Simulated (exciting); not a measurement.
# O K-edge absorption of ZrO2 (Cubic zirconia), all-electron BSE

Aim: the O K absorption edge of ZrO2 (Cubic zirconia) with the electron–hole interaction treated explicitly, and what each term of the kernel does.

Calculated with exciting sodium; X-ray absorption, core-level Bethe-Salpeter equation, exchange and statically screened direct term, Tamm-Dancoff, all-electron LAPW+lo PBE.

Most raw output is cut from this account.

The database entry behind the starting cell differs from later determinations by our own check (about 0.5 % short), so it need not match the best structure at ambient conditions.

## Step 1: The starting structure

The structure is cubic, space group Fm-3m (No. 225). The conventional cell has a = 5.070 Å, b = 5.070 Å, c = 5.070 Å, α = 90.00°, β = 90.00°, γ = 90.00°. Zr has 8 O at 2.20 Å nearest. O has 4 Zr at 2.20 Å nearest. Farther neighbours and most contacts between anions are not listed.

Coordinates:

```cif
data_structure
_symmetry_space_group_name_H-M 'P 1'
_symmetry_Int_Tables_number 1
_cell_length_a 3.5850
_cell_length_b 3.5850
_cell_length_c 3.5850
_cell_angle_alpha 60.000
_cell_angle_beta 60.000
_cell_angle_gamma 60.000
_cell_volume 32.58
loop_
_atom_site_label
_atom_site_type_symbol
_atom_site_fract_x
_atom_site_fract_y
_atom_site_fract_z
_atom_site_occupancy
Zr1 Zr 0.00000 0.00000 0.00000 1
O2 O 0.75000 0.75000 0.75000 1
O3 O 0.25000 0.25000 0.25000 1
```

Differences between curves are given as r.m.s. difference over r.m.s. height.

## Step 2: Ground state

The species files are the program's own, with muffin-tin radii set in the input.

input.xml reads:

```
<input>
  <title>ZrO2</title>
  <structure speciespath="." autormt="false" epslat="1.0e-5">
    <crystal>
      <basevect>0.0000000000 4.7904557250 4.7904557250</basevect>
      <basevect>4.7904557250 0.0000000000 4.7904557250</basevect>
      <basevect>4.7904557250 4.7904557250 0.0000000000</basevect>
    </crystal>
    <species speciesfile="Zr.xml" rmt="2.240">
      <atom coord="0.0000000000 0.0000000000 0.0000000000"/>
    </species>
    <species speciesfile="O.xml" rmt="1.784">
      <atom coord="0.7500000000 0.7500000000 0.7500000000"/>
      <atom coord="0.2500000000 0.2500000000 0.2500000000"/>
    </species>
  </structure>
  <groundstate do="fromscratch" xctype="GGA_PBE" ngridk="5 5 5" rgkmax="7" gmaxvr="14" nempty="8" swidth="0.001" maxscl="100" epsengy="1e-5"/>
</input>
```

On the command line:

```console
$ OMP_NUM_THREADS=1 mpirun -n 4 exciting
```

Wall time 20 s (4 MPI ranks of Arm Neoverse V1, shared host).

The warnings file holds hints only, no warning.

The mesh shows a gap of 3.60 eV. Core levels (Dirac, from the valence top):

```
atom  level  energy (eV)
  Zr  2s1/2      -2461.8
  Zr  2p1/2      -2252.9
  Zr  2p3/2      -2167.1
  Zr  3s1/2       -397.9
  Zr  3p1/2       -320.2
  Zr  3p3/2       -306.5
  Zr  3d3/2       -169.5
  Zr  3d5/2       -167.0
   O  1s1/2       -503.9
```

## Step 3: A richer basis for the empty states

Each species file gets more local orbitals, built from u and its energy derivative at 0.15 Ha and u at 0.9 Ha.

input.xml is that of step 2.

SPECIES.xml, added lines reads:

```
<lo l="L">  <!-- L = 0, 1, 2 -->
  <wf matchingOrder="0" trialEnergy="0.1500" searchE="false"/>
  <wf matchingOrder="1" trialEnergy="0.1500" searchE="false"/>
  <wf matchingOrder="0" trialEnergy="0.9000" searchE="false"/>
</lo>
```

On the command line:

```console
$ OMP_NUM_THREADS=1 mpirun -n 4 exciting
```

The job ended after 26 s (4 MPI ranks).

Against the first ground state the total energy moves by -11 meV an atom and the gap by 0.00 eV.

## Step 4: Screening, kernels and BSE for O atom 2

The absorber has 4 Zr at 2.20 Å (tetrahedral, site symmetry -43m).

input.xml, as its differences from that of step 3:

```diff
@@ -16,3 +16,20 @@
   </structure>
-  <groundstate do="fromscratch" xctype="GGA_PBE" ngridk="5 5 5" rgkmax="7" gmaxvr="14" nempty="8" swidth="0.001" maxscl="100" epsengy="1e-5"/>
+  <groundstate do="skip" xctype="GGA_PBE" ngridk="5 5 5" rgkmax="7" gmaxvr="14" nempty="8" swidth="0.001" maxscl="100" epsengy="1e-5"/>
+  <xs xstype="BSE" ngridk="5 5 5" ngridq="5 5 5" vkloff="0.097 0.273 0.493" rgkmax="7" nempty="23" gqmax="3" lmaxapwwf="5" lmaxemat="2" broad="0.01654" tevout="true">
+    <energywindow intv="18.206 19.823" points="439"/>
+    <screening screentype="full" nempty="39"/>
+    <BSE xas="true" xasspecies="2" xasatom="1" xasedge="K" bsetype="singlet" nstlxas="1 19"/>
+    <qpointset>
+      <qpoint>0 0 0</qpoint>
+    </qpointset>
+    <plan>
+      <doonly task="xsgeneigvec"/>
+      <doonly task="writepmatxs"/>
+      <doonly task="scrgeneigvec"/>
+      <doonly task="scrwritepmat"/>
+      <doonly task="screen"/>
+      <doonly task="scrcoulint"/>
+      <doonly task="exccoulint"/>
+    </plan>
+  </xs>
 </input>
```

input.xml for the last start (plan only) reads:

```
  <plan>
    <doonly task="bse"/>
  </plan>
```

On the command line:

```console
$ OMP_NUM_THREADS=1 mpirun -n 4 exciting
$ OMP_NUM_THREADS=4 exciting
```

Wall time 12 min (4 MPI ranks).

Wall time by task: xsgeneigvec 5 s, writepmatxs 6.8 s, scrgeneigvec 4 s, scrwritepmat 2.6 s, screen 78 s, scrcoulint 5.3 min, exccoulint 4 min, bse 53 s.

The O K spectrum of O atom 2 (energy from the Kohn–Sham onset, core level to the lowest empty state found on the meshes used, 507.41 eV; the ground-state mesh sets it, and the shifted mesh has its lowest transition 0.09 eV above it; Im ε scaled to the maximum of the singlet run; cut below the end of the band set):

```
E (eV)  Im ε
  -4.0  0.02
  -3.5  0.03
  -3.0  0.04
  -2.5  0.06
  -2.0  0.09
  -1.5  0.16
  -1.0  0.38
  -0.5  0.80
   0.0  0.48
   0.5  0.33
   1.0  0.26
   1.5  0.33
   2.0  0.72
   2.5  0.99
   3.0  0.83
   3.5  0.61
   4.0  0.44
   4.5  0.32
   5.0  0.27
   5.5  0.29
   6.0  0.27
   6.5  0.22
   7.0  0.18
   7.5  0.15
   8.0  0.13
   8.5  0.13
   9.0  0.16
   9.5  0.31
  10.0  0.45
  10.5  0.40
  11.0  0.35
  11.5  0.32
  12.0  0.38
  12.5  0.40
  13.0  0.34
  13.5  0.28
  14.0  0.25
  14.5  0.25
  15.0  0.25
  15.5  0.24
  16.0  0.22
  16.5  0.19
  17.0  0.17
  17.5  0.15
  18.0  0.13
  18.5  0.13
  19.0  0.16
  19.5  0.18
  20.0  0.21
  20.5  0.24
  21.0  0.28
  21.5  0.30
  22.0  0.33
  22.5  0.30
  23.0  0.23
  23.5  0.18
  24.0  0.15
```

Maxima (height): -0.5 eV (0.80), 2.4 eV (1.00), 5.6 eV (0.29), 10.0 eV (0.45), 12.4 eV (0.41) and 22.1 eV (0.33).

The Hamiltonian has 4750 rows. The lowest groups of eigenvalues and the brightest ones, on the scale above (the program counts from the shifted mesh's onset, 0.09 eV higher). Core spinors bring spin-forbidden partners, so dark means forbidden by spin or by symmetry, and the shifted mesh splits states that symmetry would keep together:

```
energy (eV)  states within 10 meV  relative strength
     -0.530                     3               dark
     -0.507                     3               1.00
     -0.478                     2             0.0087
     -0.460                     2             3.8e-4
     -0.282                     2             1.2e-4
     -0.265                     4             1.3e-4
      2.105                     3               0.10
      2.118                     4               0.20
      2.340                     3              0.097
      2.350                     3               0.27
      2.363                     2               0.13
      9.755                     2              0.089
```

## Step 5: Independent particles

input.xml, as its differences from that of step 4:

```diff
@@ -20,3 +20,3 @@
     <screening screentype="full" nempty="39"/>
-    <BSE xas="true" xasspecies="2" xasatom="1" xasedge="K" bsetype="singlet" nstlxas="1 19"/>
+    <BSE xas="true" xasspecies="2" xasatom="1" xasedge="K" bsetype="IP" nstlxas="1 19"/>
     <qpointset>
@@ -25,9 +25,3 @@
     <plan>
-      <doonly task="xsgeneigvec"/>
-      <doonly task="writepmatxs"/>
-      <doonly task="scrgeneigvec"/>
-      <doonly task="scrwritepmat"/>
-      <doonly task="screen"/>
-      <doonly task="scrcoulint"/>
-      <doonly task="exccoulint"/>
+      <doonly task="bse"/>
     </plan>
```

On the command line:

```console
$ OMP_NUM_THREADS=4 exciting
```

Elapsed: 1.5 s, on 4 threads.

Maxima (height): 0.8 eV (0.43), 4.6 eV (0.72), 11.6 eV (0.36), 13.3 eV (0.45) and 23.1 eV (0.48). The spectrum differs from the singlet run by 68 % r.m.s. Moving the earlier curve by +1.6 eV leaves 31 %. The highest maximum lies at 4.6 eV (0.72), against 2.4 eV (1.00).

## Step 6: Exchange alone

input.xml, as its differences from that of step 5:

```diff
@@ -20,3 +20,3 @@
     <screening screentype="full" nempty="39"/>
-    <BSE xas="true" xasspecies="2" xasatom="1" xasedge="K" bsetype="IP" nstlxas="1 19"/>
+    <BSE xas="true" xasspecies="2" xasatom="1" xasedge="K" bsetype="RPA" nstlxas="1 19"/>
     <qpointset>
```

On the command line:

```console
$ OMP_NUM_THREADS=4 exciting
```

The job ended after 52 s (4 threads).

Maxima (height): 0.9 eV (0.41), 4.7 eV (0.71), 11.6 eV (0.36), 13.4 eV (0.44) and 23.2 eV (0.49). The spectrum differs from the independent-particle run by 3 % r.m.s.

## Step 7: Direct term alone

input.xml, as its differences from that of step 6:

```diff
@@ -20,3 +20,3 @@
     <screening screentype="full" nempty="39"/>
-    <BSE xas="true" xasspecies="2" xasatom="1" xasedge="K" bsetype="RPA" nstlxas="1 19"/>
+    <BSE xas="true" xasspecies="2" xasatom="1" xasedge="K" bsetype="triplet" nstlxas="1 19"/>
     <qpointset>
```

On the command line:

```console
$ OMP_NUM_THREADS=4 exciting
```

Run time: 52 s. Hardware: 4 threads.

Maxima (height): -0.5 eV (0.84), 2.3 eV (1.03), 9.9 eV (0.45), 12.3 eV (0.41) and 22.1 eV (0.32); 1 lower ones aren't listed. The spectrum differs from the singlet run by 4 % r.m.s.

## Step 8: Local-field cutoff

Changed against the first singlet run: cutoff of the screened term (bohr⁻¹) from 3 to 4.

input.xml, as its differences from that of step 7:

```diff
@@ -17,6 +17,6 @@
   <groundstate do="skip" xctype="GGA_PBE" ngridk="5 5 5" rgkmax="7" gmaxvr="14" nempty="8" swidth="0.001" maxscl="100" epsengy="1e-5"/>
-  <xs xstype="BSE" ngridk="5 5 5" ngridq="5 5 5" vkloff="0.097 0.273 0.493" rgkmax="7" nempty="23" gqmax="3" lmaxapwwf="5" lmaxemat="2" broad="0.01654" tevout="true">
+  <xs xstype="BSE" ngridk="5 5 5" ngridq="5 5 5" vkloff="0.097 0.273 0.493" rgkmax="7" nempty="23" gqmax="4" lmaxapwwf="5" lmaxemat="2" broad="0.01654" tevout="true">
     <energywindow intv="18.206 19.823" points="439"/>
     <screening screentype="full" nempty="39"/>
-    <BSE xas="true" xasspecies="2" xasatom="1" xasedge="K" bsetype="triplet" nstlxas="1 19"/>
+    <BSE xas="true" xasspecies="2" xasatom="1" xasedge="K" bsetype="singlet" nstlxas="1 19"/>
     <qpointset>
@@ -25,3 +25,5 @@
     <plan>
-      <doonly task="bse"/>
+      <doonly task="xsgeneigvec"/>
+      <doonly task="screen"/>
+      <doonly task="scrcoulint"/>
     </plan>
```

input.xml for the exchange start (cutoff and plan only) reads:

```
  gqmax="3"
  <plan>
    <doonly task="exccoulint"/>
  </plan>
```

input.xml for the last start (plan only) reads:

```
  <plan>
    <doonly task="bse"/>
  </plan>
```

On the command line:

```console
$ OMP_NUM_THREADS=1 mpirun -n 4 exciting
$ OMP_NUM_THREADS=1 mpirun -n 4 exciting
$ OMP_NUM_THREADS=4 exciting
```

Run time: 16 min. Hardware: 4 MPI ranks.

Against the singlet run the r.m.s. difference is 6 %. The highest maximum lies at 2.3 eV (1.07), against 2.4 eV (1.00). The kernels miss the short-range part of the Coulomb interaction, its components above their cutoff.

```
E (eV)  first run  this run
  -4.0       0.02      0.03
  -3.0       0.04      0.04
  -2.0       0.09      0.09
  -1.0       0.38      0.43
   0.0       0.48      0.49
   1.0       0.26      0.28
   2.0       0.72      0.81
   3.0       0.83      0.83
   4.0       0.44      0.43
   5.0       0.27      0.27
   6.0       0.27      0.26
   7.0       0.18      0.18
   8.0       0.13      0.13
   9.0       0.16      0.17
  10.0       0.45      0.46
  11.0       0.35      0.34
  12.0       0.38      0.38
  13.0       0.34      0.32
  14.0       0.25      0.24
  15.0       0.25      0.24
  16.0       0.22      0.21
  17.0       0.17      0.17
  18.0       0.13      0.12
  19.0       0.16      0.15
  20.0       0.21      0.21
  21.0       0.28      0.27
  22.0       0.33      0.31
  23.0       0.23      0.20
  24.0       0.15      0.13
```

## Step 9: From independent particles to the full kernel

```
      level  curve passes 0.15 (eV)  highest maximum (eV)  its height
         IP                     0.1                   4.6        0.72
        RPA                     0.1                   4.7        0.71
direct only                    -1.6                   2.3        1.03
    singlet                    -1.5                   2.4        1.00
```

```
E (eV)    IP   RPA  direct only  singlet
  -4.0  0.01  0.01         0.02     0.02
  -3.0  0.01  0.01         0.04     0.04
  -2.0  0.02  0.02         0.09     0.09
  -1.0  0.04  0.04         0.42     0.38
   0.0  0.13  0.12         0.48     0.48
   1.0  0.41  0.40         0.27     0.26
   2.0  0.14  0.14         0.78     0.72
   3.0  0.26  0.25         0.81     0.83
   4.0  0.60  0.57         0.42     0.44
   5.0  0.68  0.68         0.27     0.27
   6.0  0.40  0.41         0.26     0.27
   7.0  0.30  0.30         0.18     0.18
   8.0  0.20  0.20         0.13     0.13
   9.0  0.12  0.12         0.17     0.16
  10.0  0.15  0.14         0.45     0.45
  11.0  0.33  0.32         0.35     0.35
  12.0  0.32  0.32         0.38     0.38
  13.0  0.43  0.43         0.33     0.34
  14.0  0.40  0.40         0.24     0.25
  15.0  0.33  0.33         0.24     0.25
  16.0  0.31  0.32         0.21     0.22
  17.0  0.29  0.30         0.17     0.17
  18.0  0.24  0.24         0.13     0.13
  19.0  0.17  0.17         0.15     0.16
  20.0  0.19  0.19         0.21     0.21
  21.0  0.23  0.23         0.27     0.28
  22.0  0.31  0.31         0.32     0.33
  23.0  0.48  0.48         0.22     0.23
  24.0  0.36  0.38         0.15     0.15
```

## Step 10: Outcome

- absorber and edge: O K, atom 2
- surroundings: 4 Zr at 2.20 Å (tetrahedral, site symmetry -43m)
- first bright state: -0.51 eV from the Kohn–Sham onset, on this mesh
- highest maximum: 2.4 eV
- cost of the BSE run: 12 min on 4 MPI ranks of Arm Neoverse V1, shared host; the last task ran on as many threads

**Reading.** Is a core exciton bound? Yes on this mesh: the first bright state (over 5 % of the brightest) lies at -0.51 eV from the Kohn–Sham onset and at -0.60 eV from the lowest bare transition of its own mesh. Changing the cutoff of the screened term (bohr⁻¹) from 3 to 4 alters the spectrum by 6 % r.m.s. Exchange alone changes the independent-particle spectrum by 3 % r.m.s. Leaving exchange out of the full kernel changes the spectrum by 4 % r.m.s. A mesh of 125 points doesn't converge binding energies. Exchange and the short-range direct term aren't converged in the kernel cutoff. The zero comes from the unshifted 5×5×5 ground-state mesh; it is exact only where the band minimum lies on that mesh. The Kohn–Sham onset, 507 eV, is no photon energy: the scale needs a rigid shift. No quasiparticle correction widens the gap or stretches the bands. Vibrations and energy-dependent lifetimes are left out. The structure is a published determination, not relaxed.

[Logs are printed without paths, hosts, clocks, repeated set-up lines and the standing remarks that a program may print on its own settings, such as how far it seeks lower states.]

[Hosts, paths, dates, database ids (printed as entryN), source tags and the programs' standing remarks are cut or masked in the printed files.]
